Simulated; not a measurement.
# V_Ga in GaN (P6_3mc), charge +1

How does the lattice of GaN (P6_3mc) respond to V_Ga at charge +1, and which states lie at the filling edge? The model is a cell of 72 host atoms with 1 Ga taken out.

Method: plane-wave PAW DFT, r2SCAN; relaxation and single points of a defect supercell at fixed charge in a uniform background.

## Step 1: The structure

The cell holds 71 atoms: 35 Ga and 36 N. Cell: a = 9.550 Å, b = 9.550 Å, c = 10.368 Å, α = 90.0°, β = 90.0°, γ = 120.0°. It derives from GaN (space group P6_3mc). Nearest the centre at fractional (0.444, 0.556, 0.500): N11 at 1.95 Å, N42 at 1.95 Å, N34 at 1.95 Å, N39 at 1.95 Å, Ga44 at 3.18 Å, Ga13 at 3.18 Å, Ga36 at 3.18 Å, Ga9 at 3.18 Å. The cell carries charge +1.

As a file:

```xyz
71
Lattice="9.5498 0.0000 0.0000 -4.7749 8.2704 0.0000 0.0000 0.0000 10.3677" Properties=species:S:1:pos:R:3 pbc="T T T"
Ga    1.5916    0.9189    2.5873
Ga    0.0000    1.8379    5.1792
N     1.5916    0.9189    4.5405
N     0.0000    1.8379    1.9486
Ga    1.5916    0.9189    7.7711
Ga    0.0000    1.8379   10.3630
N     1.5916    0.9189    9.7243
N     0.0000    1.8379    7.1324
Ga    0.0000    3.6757    2.5873
Ga   -1.5916    4.5947    5.1792
N     0.0000    3.6757    4.5405
N    -1.5916    4.5947    1.9486
Ga    0.0000    3.6757    7.7711
Ga   -1.5916    4.5947   10.3630
N     0.0000    3.6757    9.7243
N    -1.5916    4.5947    7.1324
Ga   -1.5916    6.4325    2.5873
Ga   -3.1833    7.3515    5.1792
N    -1.5916    6.4325    4.5405
N    -3.1833    7.3515    1.9486
Ga   -1.5916    6.4325    7.7711
Ga   -3.1833    7.3515   10.3630
N    -1.5916    6.4325    9.7243
N    -3.1833    7.3515    7.1324
Ga    4.7749    0.9189    2.5873
Ga    3.1833    1.8379    5.1792
N     4.7749    0.9189    4.5405
N     3.1833    1.8379    1.9486
Ga    4.7749    0.9189    7.7711
Ga    3.1833    1.8379   10.3630
N     4.7749    0.9189    9.7243
N     3.1833    1.8379    7.1324
Ga    3.1833    3.6757    2.5873
N     3.1833    3.6757    4.5405
N     1.5916    4.5947    1.9486
Ga    3.1833    3.6757    7.7711
Ga    1.5916    4.5947   10.3630
N     3.1833    3.6757    9.7243
N     1.5916    4.5947    7.1324
Ga    1.5916    6.4325    2.5873
Ga    0.0000    7.3515    5.1792
N     1.5916    6.4325    4.5405
N     0.0000    7.3515    1.9486
Ga    1.5916    6.4325    7.7711
Ga    0.0000    7.3515   10.3630
N     1.5916    6.4325    9.7243
N     0.0000    7.3515    7.1324
Ga    7.9582    0.9189    2.5873
Ga    6.3665    1.8379    5.1792
N     7.9582    0.9189    4.5405
N     6.3665    1.8379    1.9486
Ga    7.9582    0.9189    7.7711
Ga    6.3665    1.8379   10.3630
N     7.9582    0.9189    9.7243
N     6.3665    1.8379    7.1324
Ga    6.3665    3.6757    2.5873
Ga    4.7749    4.5947    5.1792
N     6.3665    3.6757    4.5405
N     4.7749    4.5947    1.9486
Ga    6.3665    3.6757    7.7711
Ga    4.7749    4.5947   10.3630
N     6.3665    3.6757    9.7243
N     4.7749    4.5947    7.1324
Ga    4.7749    6.4325    2.5873
Ga    3.1833    7.3515    5.1792
N     4.7749    6.4325    4.5405
N     3.1833    7.3515    1.9486
Ga    4.7749    6.4325    7.7711
Ga    3.1833    7.3515   10.3630
N     4.7749    6.4325    9.7243
N     3.1833    7.3515    7.1324
```

The host's dielectric constants go in as inputs: (5.83, 5.83, 6.02) for the electrons alone, (10.10, 10.10, 11.19) with the ions, computed on the host (DFPT, PBEsol, on the r2SCAN cell), and a cell off the functional's own equilibrium shifts the ionic part.

The cell's shortest repeat is 9.5 Å.

Spin is on, and the cell's moment is fixed at 2 μB.

## Step 2: Geometry, r2SCAN

Each atom starts 0.05 Å or so off its site in a random direction: a symmetric start keeps its symmetry, and would miss off-centre moves and Jahn–Teller distortions. Forces are taken at one point at (¼, ¼, ¼). The cell holds 1 electron fewer than the neutral one, with a uniform background that keeps it neutral on the whole. The moment is locked at 2 μB to get this spin state; other moments, where tried, are runs of their own.

qp1_M2.relax/input.yaml reads:

```yaml
crystal:
  lattice:
    - [3.18327254, 0.0, 0.0]
    - [-1.59163627, 2.75679489, 0.0]
    - [0.0, 0.0, 5.18383161]
  atoms:
    - { symbol: Ga, position: [0.66666667, 0.33333333, 0.49910624] }
    - { symbol: Ga, position: [0.33333333, 0.66666667, 0.99910624] }
    - { symbol: "N", position: [0.66666667, 0.33333333, 0.87589376] }
    - { symbol: "N", position: [0.33333333, 0.66666667, 0.37589376] }
  supercell: [3, 3, 2]
  defects: [{ vacancy: 33 }]
total_charge: 1
basis:
  ecutwfc: 500
  xc_grid: 2
hamiltonian:
  xc: r2scan
  pseudopotentials: { kind: paw, paw: { folder: soft_1 } }
kpoints:
  mp_grid: { grid: [1, 1, 1], shift: [0.25, 0.25, 0.25] }
magnetization:
  spin_polarized: true
  initial_magnetization: 2
  spin_locking: { lock_magnetization: hard }
scf:
  occupations: { method: fixed }
  max_iter: 100
output:
  forces: true
  charged_corrections: { epsilon: [5.83, 5.83, 6.02], static_epsilon: [10.1, 10.1, 11.19] }
relax:
  f_tol: 0.02
  max_steps: 80
  random_displacement: { amplitude: 0.05, seed: 3557 }
checkpoint:
  write: "../qp1_M2.relax.run"
  compress: false
  write_wavefunctions: true
  write_every: 100000
```

Command:

```bash
$ dft run input.yaml --threads 8 --pin off --max-ram 15073MiB --backend cpu --events-out ev --progress --plain --runs-dir out
```

Numbers of over 12 decimals in the logs are rounded to 6 here.

What it wrote:

```text
[... repeated set-up lines and file paths are left out, and long positions are rounded to six places ...]
Warning: This run holds its total moment fixed (magnetization.spin_locking.lock_magnetization: hard) and mixes its density by anderson or broyden (scf.mixing.algorithm, typed or taken by auto). [...]
Engine: dft, aarch64-unknown-linux-gnu
Pseudopotentials: kind: paw
Pseudopotential: Ga, paw, valence charge 13, recommended cutoff 500 eV (meta_gga), soft_1/Ga.paw
Pseudopotential: N, paw, valence charge 5, recommended cutoff 500 eV (meta_gga), soft_1/N.paw
Functional definition: r2SCAN
  parameter k0 = 0.174
  parameter k1 = 0.065
  parameter a1 = 4.9479
  exchange = r2scan_x(k0 = k0, k1 = k1, a1 = a1)
  correlation = r2scan_c
Crystal: 71 atoms, lattice volume = 818.845 Å³
Basis set: ecut = 500 eV, 20899 PW (Γ), exchange–correlation on 144×144×160 points (8 copies of the dense FFT grid, shifted against one another)
Bands: 389, of which v1, the nominal top of the filled ones, is band 317 counted from 1 (316 counted from 0)
Symmetry: 1 space group operations
k-points: 1
Non-local potential: Ga, projectors of the file, l = 0: 2, l = 1: 2, l = 2: 3, l = 3: 1
Non-local potential: N, projectors of the file, l = 0: 2, l = 1: 2, l = 2: 1
PAW form: soft (Blöchl's): semilocal exchange-correlation on the pseudo side does not see the compensation charge
PAW frozen core: Ga, regenerated for the run's functional (the file was generated under x = pbe(κ = 0.804, μ = 0.219515), c = pbe(β = 0.066725))
PAW frozen core: N, regenerated for the run's functional (the file was generated under x = pbe(κ = 0.804, μ = 0.219515), c = pbe(β = 0.066725))
PAW one-centre angular grid: Ga, 590 points (default); XC on 160 Gauss nodes
PAW one-centre angular grid: N, 302 points (default); XC on 160 Gauss nodes
Initial density: superposition of atomic densities (chi_scale 0.1, normalization cell, long waves kept (reshape's long-wave potential 0.25 eV rms))
Starting moments: Σ|m| = 2 μB on 71 of 71 sites
Initial wavefunctions: pseudopotential atomic-orbital guess
Functional: x = r2scan, c = r2scan; τ floored in thin density (d = 2e-4 eV/Å³)
SCF iter   1: F=—  HF=-146579.012456 eV  |F-HF|=—  |Δ(HF+E_count)|=         —  Δρ=6.36e-2 (↑5.84e-2 ↓6.36e-2)  dr2=9.60e1  dr2_τ=2.45e0  dr2_m=7.25e-1  M=2.000 μB ∫|m|=2.129 μB  β_m=1.20  ethr=3.10e-3  ⟨swp⟩=4.0  Hψ=2037  notcnv=0  defer=132
preconditioner: auto → Resta (q_TF=auto, 2.614 Å⁻¹)  ε∞=4.3  [insulator: Δε(μ)=0.199 eV  Ē_g=17.943 eV  n_scr=236 (ndim 8)  ℏωp=32.7 eV  f_vac=0.001  ε∞_Penn≈4.3]
spin=Collinear: Resta preconditioning applied to the charge; magnetization (m = ρ↑ − ρ↓) channel mixes plain (no charge-response kernel on spin).
SCF iter   2: F=—  HF=-146563.869724 eV  |F-HF|=—  |Δ(HF+E_count)|=    1.51e1  Δρ=3.87e-2 (↑3.87e-2 ↓3.87e-2)  dr2=3.57e1  dr2_τ=2.28e-1  dr2_m=7.30e-2  M=2.000 μB ∫|m|=2.573 μB  β_m=1.20  ethr=3.10e-3  ⟨swp⟩=2.5  Hψ=1488  notcnv=0  defer=137  κ⁻¹=1.0e0(r=1)
SCF iter   3: F=—  HF=-146561.519669 eV  |F-HF|=—  |Δ(HF+E_count)|=    2.35e0  Δρ=2.44e-2 (↑2.44e-2 ↓2.42e-2)  dr2=1.58e1  dr2_τ=2.68e-1  dr2_m=3.34e-2  M=2.000 μB ∫|m|=2.544 μB  β_m=1.20  ethr=3.10e-3  ⟨swp⟩=2.5  Hψ=1316  notcnv=0  defer=139  κ⁻¹=8.0e-1(r=2)
SCF iter   4: F=—  HF=-146560.671580 eV  |F-HF|=—  |Δ(HF+E_count)|=   8.48e-1  Δρ=1.38e-2 (↑1.38e-2 ↓1.38e-2)  dr2=3.82e0  dr2_τ=3.06e-2  dr2_m=2.65e-2  M=2.000 μB ∫|m|=2.824 μB  β_m=1.20  ethr=2.50e-3  ⟨swp⟩=2.0  Hψ=668  notcnv=0  defer=139  κ⁻¹=4.2e-2(r=3)
SCF iter   5: F=—  HF=-146560.669871 eV  |F-HF|=—  |Δ(HF+E_count)|=   1.71e-3  Δρ=8.85e-3 (↑8.85e-3 ↓8.66e-3)  dr2=1.82e0  dr2_τ=3.21e-2  dr2_m=8.86e-2  M=2.000 μB ∫|m|=3.337 μB  β_m=1.20  ethr=6.02e-4  ⟨swp⟩=2.5  Hψ=1319  notcnv=0  defer=139  κ⁻¹=4.0e-2(r=4)
SCF iter   6: F=—  HF=-146560.759697 eV  |F-HF|=—  |Δ(HF+E_count)|=   8.98e-2  Δρ=5.80e-3 (↑5.80e-3 ↓5.68e-3)  dr2=8.76e-1  dr2_τ=1.06e-2  dr2_m=6.41e-2  M=2.000 μB ∫|m|=3.822 μB  β_m=1.20  ethr=2.88e-4  ⟨swp⟩=2.5  Hψ=1214  notcnv=0  defer=140  κ⁻¹=3.5e-3(r=5)
SCF iter   7: F=—  HF=-146560.818949 eV  |F-HF|=—  |Δ(HF+E_count)|=   5.93e-2  Δρ=2.62e-3 (↑2.56e-3 ↓2.62e-3)  dr2=2.59e-1  dr2_τ=1.44e-3  dr2_m=7.43e-3  M=2.000 μB ∫|m|=4.234 μB  β_m=1.20  ethr=1.38e-4  ⟨swp⟩=3.5  Hψ=1391  notcnv=0  defer=140  κ⁻¹=1.1e-3(r=6)
SCF iter   8: F=—  HF=-146560.899535 eV  |F-HF|=—  |Δ(HF+E_count)|=   8.06e-2  Δρ=1.73e-3 (↑1.72e-3 ↓1.73e-3)  dr2=9.87e-2  dr2_τ=4.84e-4  dr2_m=5.34e-4  M=2.000 μB ∫|m|=4.195 μB  β_m=1.20  ethr=4.09e-5  ⟨swp⟩=3.0  Hψ=1218  notcnv=0  defer=140  κ⁻¹=6.4e-4(r=7)
SCF iter   9: F=—  HF=-146560.942871 eV  |F-HF|=—  |Δ(HF+E_count)|=   4.33e-2  Δρ=9.90e-4 (↑9.62e-4 ↓9.90e-4)  dr2=2.13e-2  dr2_τ=1.50e-4  dr2_m=1.78e-4  M=2.000 μB ∫|m|=4.180 μB  β_m=1.20  ethr=1.56e-5  ⟨swp⟩=3.0  Hψ=1282  notcnv=0  defer=140  κ⁻¹=1.0e-4(r=8)
SCF iter  10: F=—  HF=-146560.946882 eV  |F-HF|=—  |Δ(HF+E_count)|=   4.01e-3  Δρ=4.56e-4 (↑4.56e-4 ↓3.78e-4)  dr2=4.06e-3  dr2_τ=4.41e-5  dr2_m=2.00e-4  M=2.000 μB ∫|m|=4.188 μB  β_m=1.20  ethr=3.36e-6  ⟨swp⟩=2.0  Hψ=1282  notcnv=0  defer=140  κ⁻¹=4.5e-5(r=8)
SCF iter  11: F=—  HF=-146560.947962 eV  |F-HF|=—  |Δ(HF+E_count)|=   1.08e-3  Δρ=1.99e-4 (↑1.99e-4 ↓1.79e-4)  dr2=8.49e-4  dr2_τ=1.27e-5  dr2_m=3.17e-5  M=2.000 μB ∫|m|=4.195 μB  β_m=1.20  ethr=6.40e-7  ⟨swp⟩=2.0  Hψ=1365  notcnv=0  defer=140  κ⁻¹=4.3e-5(r=8)
SCF iter  12: F=—  HF=-146560.948490 eV  |F-HF|=—  |Δ(HF+E_count)|=   5.28e-4  Δρ=1.02e-4 (↑1.02e-4 ↓9.97e-5)  dr2=2.01e-4  dr2_τ=2.54e-6  dr2_m=3.53e-6  M=2.000 μB ∫|m|=4.196 μB  β_m=1.20  ethr=1.34e-7  ⟨swp⟩=2.0  Hψ=1278  notcnv=0  defer=140  κ⁻¹=3.4e-5(r=8)
SCF iter  13: F=—  HF=-146560.948820 eV  |F-HF|=—  |Δ(HF+E_count)|=   3.30e-4  Δρ=6.43e-5 (↑6.41e-5 ↓6.43e-5)  dr2=7.95e-5  dr2_τ=7.14e-7  dr2_m=1.36e-6  M=2.000 μB ∫|m|=4.196 μB  β_m=1.20  ethr=3.17e-8  ⟨swp⟩=2.0  Hψ=1279  notcnv=0  defer=140  κ⁻¹=3.0e-5(r=8)
SCF iter  14: F=—  HF=-146560.948943 eV  |F-HF|=—  |Δ(HF+E_count)|=   1.22e-4  Δρ=3.29e-5 (↑3.16e-5 ↓3.29e-5)  dr2=2.11e-5  dr2_τ=1.72e-7  dr2_m=3.31e-7  M=2.000 μB ∫|m|=4.195 μB  β_m=1.20  ethr=1.25e-8  ⟨swp⟩=2.0  Hψ=1279  notcnv=0  defer=140  κ⁻¹=2.1e-5(r=8)
SCF iter  15: F=-146560.948951 eV  HF=-146560.948950 eV  |F-HF|=1.20e-6  |Δ(HF+E_count)|=   7.06e-6  Δρ=1.56e-5 (↑1.48e-5 ↓1.56e-5)  dr2=5.84e-6  dr2_τ=3.59e-8  dr2_m=7.14e-8  M=2.000 μB ∫|m|=4.194 μB  ethr=1.58e-9  ⟨swp⟩=3.0  Hψ=2054  notcnv=0
SCF 1 converged in 15 iterations: F = -146560.948951 eV  dr2 = 5.84e-6
  greatest PAW one-centre occupation: 0.994 electrons in one spin orbital (limit 2), on the Ga atom at site 56 (counted from 0), in its partial waves of l = 2
[...]
SCF iter   3: F=—  HF=-146563.098122 eV  |F-HF|=—  |Δ(HF+E_count)|=   1.35e-5  Δρ=1.42e-4 (↑1.39e-4 ↓1.42e-4)  dr2=2.14e-4  dr2_τ=9.88e-7  dr2_m=5.29e-7  M=2.000 μB ∫|m|=4.286 μB  β_m=1.20  ethr=7.82e-8  ⟨swp⟩=2.0  Hψ=649  notcnv=0  defer=133  κ⁻¹=6.3e-2(r=2)
SCF iter   4: F=—  HF=-146563.098123 eV  |F-HF|=—  |Δ(HF+E_count)|=   4.04e-7  Δρ=3.06e-5 (↑3.06e-5 ↓2.74e-5)  dr2=1.87e-5  dr2_τ=1.43e-7  dr2_m=4.72e-7  M=2.000 μB ∫|m|=4.286 μB  β_m=1.20  ethr=3.37e-8  ⟨swp⟩=2.0  Hψ=1207  notcnv=0  defer=133  κ⁻¹=8.2e-3(r=3)
SCF iter   5: F=—  HF=-146563.098643 eV  |F-HF|=—  |Δ(HF+E_count)|=   5.20e-4  Δρ=1.67e-5 (↑1.67e-5 ↓1.61e-5)  dr2=8.25e-6  dr2_τ=3.86e-8  dr2_m=4.78e-8  M=2.000 μB ∫|m|=4.286 μB  β_m=1.20  ethr=2.96e-9  ⟨swp⟩=2.0  Hψ=1208  notcnv=0  defer=133  κ⁻¹=2.1e-3(r=4)
SCF iter   6: F=—  HF=-146563.098646 eV  |F-HF|=—  |Δ(HF+E_count)|=   2.79e-6  Δρ=9.07e-6 (↑8.45e-6 ↓9.07e-6)  dr2=2.11e-6  dr2_τ=1.07e-8  dr2_m=4.82e-8  M=2.000 μB ∫|m|=4.286 μB  β_m=1.20  ethr=1.30e-9  ⟨swp⟩=2.0  Hψ=1211  notcnv=0  defer=133  κ⁻¹=4.3e-4(r=5)
SCF iter   7: F=—  HF=-146563.098646 eV  |F-HF|=—  |Δ(HF+E_count)|=   1.27e-7  Δρ=2.62e-6 (↑2.62e-6 ↓2.58e-6)  dr2=2.10e-7  dr2_τ=1.66e-9  dr2_m=2.47e-9  M=2.000 μB ∫|m|=4.286 μB  β_m=1.20  ethr=3.33e-10  ⟨swp⟩=2.0  Hψ=1279  notcnv=0  defer=133  κ⁻¹=9.8e-5(r=6)
SCF iter   8: F=-146563.098646 eV  HF=-146563.098646 eV  |F-HF|=1.01e-7  |Δ(HF+E_count)|=   3.93e-8  Δρ=1.39e-6 (↑1.38e-6 ↓1.39e-6)  dr2=5.11e-8  dr2_τ=4.06e-10  dr2_m=4.04e-10  M=2.000 μB ∫|m|=4.286 μB  ethr=1.58e-11  ⟨swp⟩=3.0  Hψ=2046  notcnv=0
SCF 5 converged in 8 iterations: F = -146563.098646 eV  dr2 = 5.11e-8
relax step   5: F+E_penalty+E_count = -146563.09864594 eV  Δ(F+E_penalty+E_count) = -8.671e-4 eV  max|allowed force component| = 3.590e-3 eV/Å  Δτ_max = 0.0039 Å  (8 SCF iters, accepted)
NSCF: frozen V_eff on 1 k-points
the band table was solved once a step of the walk had ended and its energy, with any forces and stress, was formed, with the checks that follow a solve (3045 applications of the Hamiltonian). They found nothing against the state; [...]
iter 1 solved again at ethr=8.08e-12 eV; its pass at ethr=3.10e-3 eV (dr2=5.12e-8 eV) is discarded
SCF iter   1: F=—  HF=-146563.098646 eV  |F-HF|=—  |Δ(HF+E_count)|=         —  Δρ=1.39e-6 (↑1.38e-6 ↓1.39e-6)  dr2=5.11e-8  dr2_τ=4.06e-10  dr2_m=4.02e-10  M=2.000 μB ∫|m|=4.286 μB  β_m=1.20  ethr=8.08e-12  ⟨swp⟩=1.0  Hψ=2164  notcnv=0
SCF iter   2: F=-146563.098646 eV  HF=-146563.098646 eV  |F-HF|=5.73e-8  |Δ(HF+E_count)|=   5.73e-8  Δρ=1.08e-6 (↑1.06e-6 ↓1.08e-6)  dr2=3.00e-8  dr2_τ=1.70e-10  dr2_m=3.61e-11  M=2.000 μB ∫|m|=4.286 μB  ethr=8.06e-12  ⟨swp⟩=2.0  Hψ=1420  notcnv=0
SCF 6 converged in 2 iterations: F = -146563.098646 eV  dr2 = 3.00e-8
NSCF: frozen V_eff on 1 k-points
the band table was solved once a step of the walk had ended and its energy, with any forces and stress, was formed, with the checks that follow a solve (2227 applications of the Hamiltonian). They found nothing against the state; [...]
SCF converged after 2 iterations
Stability not checked: this state was not tested for a lower state beside it, because the mixer in use, unlike msr1, does not test its closes by its own steps (another_mixer; see scf.mixing.algorithm and scf.lower_state_search)
Magnetization: 2.0000 μB (318.0000 up, 316.0000 down)
Absolute magnetization: 4.2953 μB (∫|ρ↑−ρ↓|, with the PAW one-centre terms)
Spin contamination: 0.9760 ħ² per cell (⟨S²⟩ above its minimum at these occupations)
Per-site moments (μB) at R_I (Å): [(0.000114036, 0.800650), (-0.000599956, 0.793940), (0.00195441, 0.794828), [... 68 left out ...]
Free energy (F): -146563.098646 eV
Harris-Foulkes:  -146563.098646 eV  (|F-HF|=5.73e-8)
Internal energy: -146563.098646 eV  (E = F + TS)
E sigma→0 (E₀):  -146563.098646 eV
Fermi energy:    8.801384 (↑ 8.794637, ↓ 8.801384) eV
--- Per-component energies (eV) ---
  E_band       = -721.307152
  E_kinetic    = 8524.716605
  E_local      = -52036.552674  (includes V_loc(G=0)·N_el)
  E_nonlocal   = -1817.542452
  E_hartree    = 32573.800970
  E_xc         = -4101.408414
  E_vxc        = -4965.650711  (∫ρ·V_xc dr)
  E_paw        = -75078.633414  (= ΣΔE_a)
  E_vpaw       = -15844.865059  (= ΣTr[D̂ρ^β])
  E_aug_tail   = 0.000807  (compensation charges beyond the density's cutoff)
  E_vtau       = 270.985609  (kinetic-family band-sum trace: ∫τ·v_τ [+ j·A + Jᵃ·Aᵃ] dr)
  E_ewald      = -54603.558454
  E_core_change = -23.921620  (= ΣΔE_core)
  E_smearing   = -0.000000  (= −TS)
  E_closure    = -0.000000  (closes the sum)
  E_deformation_potential = 17.724640  (in the stress; not in F)
  Σ components = -146563.098646   (vs F -146563.098646, Δ=0.00e0)
--- Forces (eV/Å), atoms counted from 1 ---
  atom   1  Ga    -0.00106739     0.00105925     0.00027841
  atom   2  Ga     0.00149488     0.00236077     0.00235618
  [... 6 atoms left out ...]
  atom   9  Ga    -0.00123372    -0.00085441    -0.00128552
  [... 1 atom left out ...]
  atom  11  N     -0.00189683    -0.00061592     0.00191061
  [... 1 atom left out ...]
  atom  13  Ga     0.00142125     0.00259283    -0.00122585
  [... 19 atoms left out ...]
  atom  33  Ga     0.00006023    -0.00085661    -0.00098085
  atom  34  N      0.00037988     0.00005266     0.00003659
  [... 1 atom left out ...]
  atom  36  Ga    -0.00075741     0.00195907     0.00241727
  [... 2 atoms left out ...]
  atom  39  N     -0.00087251    -0.00130902     0.00163225
  atom  40  Ga    -0.00023475    -0.00108924    -0.00196628
  [... 1 atom left out ...]
  atom  42  N      0.00113011     0.00027388     0.00141990
  [... 1 atom left out ...]
  atom  44  Ga    -0.00001270    -0.00055366     0.00108169
  [... 27 atoms left out ...]
  max |Σ_I F_I| component: 1.08e-2 eV/Å
--- Charged-cell corrections in eV (Makov–Payne, q = +1.000 e, ε = [10.100, 10.100, 11.190]) ---
  F (periodic)     = -146563.098646  (uncorrected; the corrections below are reported, never added to it)
  E_corr1          = +0.209877  (monopole, q²α_M/2ε̄L, of the cell on which ε is isotropic)
  F Makov-Payne    = -146562.888769  (F + E_corr1; no measured alignment; for a localised charge, not one spread in a band: unchecked)
  no potential alignment in this run, which stands beside a crystal: run the host's input off dft write-host-input, and read the two finished runs by dft place-levels (neither reads a slab, a wire or a sheet, whose cell leaves a vacuum)
--- Band table (eV) ---
  k-point 0 ↑: bands = ["-7.5121", "-7.3250", "-7.2984", "-7.2157", [... 381 left out ...] "18.3250", "18.3329", "18.4038", "18.4863"]
  k-point 0 ↓: bands = ["-7.4522", "-7.2708", "-7.2233", "-7.1209", [... 381 left out ...] "18.3161", "18.3790", "18.4470", "18.5254"]
--- Relaxed structure (5 steps of the walk, 5 accepted, 0 SCFs on fresh bases) ---
  F+E_penalty+E_count = -146563.09864594 eV   max|allowed force component| = 3.590e-3 eV/Å
  atoms:
    - { symbol: Ga, position: [0.223718, 0.111298, 0.248762] }
    - { symbol: Ga, position: [0.110931, 0.217745, 0.501710] }
    [... 6 atoms left out ...]
    - { symbol: Ga, position: [0.223927, 0.444811, 0.244676] }
    [... 1 atom left out ...]
    - { symbol: N, position: [0.195260, 0.430861, 0.429995] }
    [... 1 atom left out ...]
    - { symbol: Ga, position: [0.218024, 0.441972, 0.749846] }
    [... 19 atoms left out ...]
    - { symbol: Ga, position: [0.557259, 0.444785, 0.244777] }
    - { symbol: N, position: [0.570011, 0.431520, 0.430354] }
    [... 1 atom left out ...]
    - { symbol: Ga, position: [0.559995, 0.442119, 0.749799] }
    [... 2 atoms left out ...]
    - { symbol: N, position: [0.446142, 0.556347, 0.710884] }
    - { symbol: Ga, position: [0.557126, 0.777909, 0.244970] }
    [... 1 atom left out ...]
    - { symbol: N, position: [0.570128, 0.805348, 0.430594] }
    [... 1 atom left out ...]
    - { symbol: Ga, position: [0.560130, 0.784133, 0.750197] }
    [... 27 atoms left out ...]
```

Wall time 3.4 min (8 threads of Arm Neoverse V2, shared host); peak memory 4.9 GiB; 26 min of CPU time.

Step by step:

```
step  energy less that of the first step (eV)  largest force component (eV/Å)
   1                                   0.0000                          1.6111
   2                                  -1.7018                          0.8997
   3                                  -2.1459                          0.1051
   4                                  -2.1488                          0.0604
   5                                  -2.1497                          0.0036
```

The atoms that moved most (Å, from the sites as typed, ahead of the random displacement, the mean shift of all atoms taken out):

```csv
atom,dx,dy,dz,length
N11,-0.203,-0.117,-0.082,0.248
N39,0.002,0.002,0.238,0.238
N42,-0.003,0.224,-0.076,0.236
N34,0.189,-0.111,-0.078,0.233
Ga41,-0.044,0.004,0.026,0.051
Ga9,0.004,-0.001,-0.050,0.050
Ga10,-0.028,0.034,0.024,0.050
Ga36,0.043,-0.024,0.003,0.049
```

The largest force component ends at 0.0036 eV/Å, within the tolerance of 0.02 eV/Å. The energy fell by 2.15 eV, counted from the randomly displaced start.

The atoms nearest to the centre after the run:

```
atom  distance (Å)
 N11         2.183
 N34         2.185
 N42         2.186
 N39         2.191
Ga13         3.200
Ga10         3.202
Ga26         3.205
 Ga2         3.206
Ga41         3.208
 Ga9         3.211
Ga36         3.212
Ga44         3.214
Ga40         3.217
Ga57         3.218
Ga65         3.220
Ga33         3.224
```

(Continued in part 2 of 2.)

[Logs are printed without paths, hosts, clocks, repeated set-up lines and the standing remarks that a program may print on its own settings, such as how far it seeks lower states.]

[Hosts, paths, dates, database ids (printed as entryN), source tags and the programs' standing remarks are cut or masked in the printed files.]

[A defect's name tells the site on which it was built; relaxed atoms can leave that site.]

[For some hosts the program warned that the k-mesh of the response run may be too coarse for force constants and the static dielectric constant; such warnings are not shown here.]
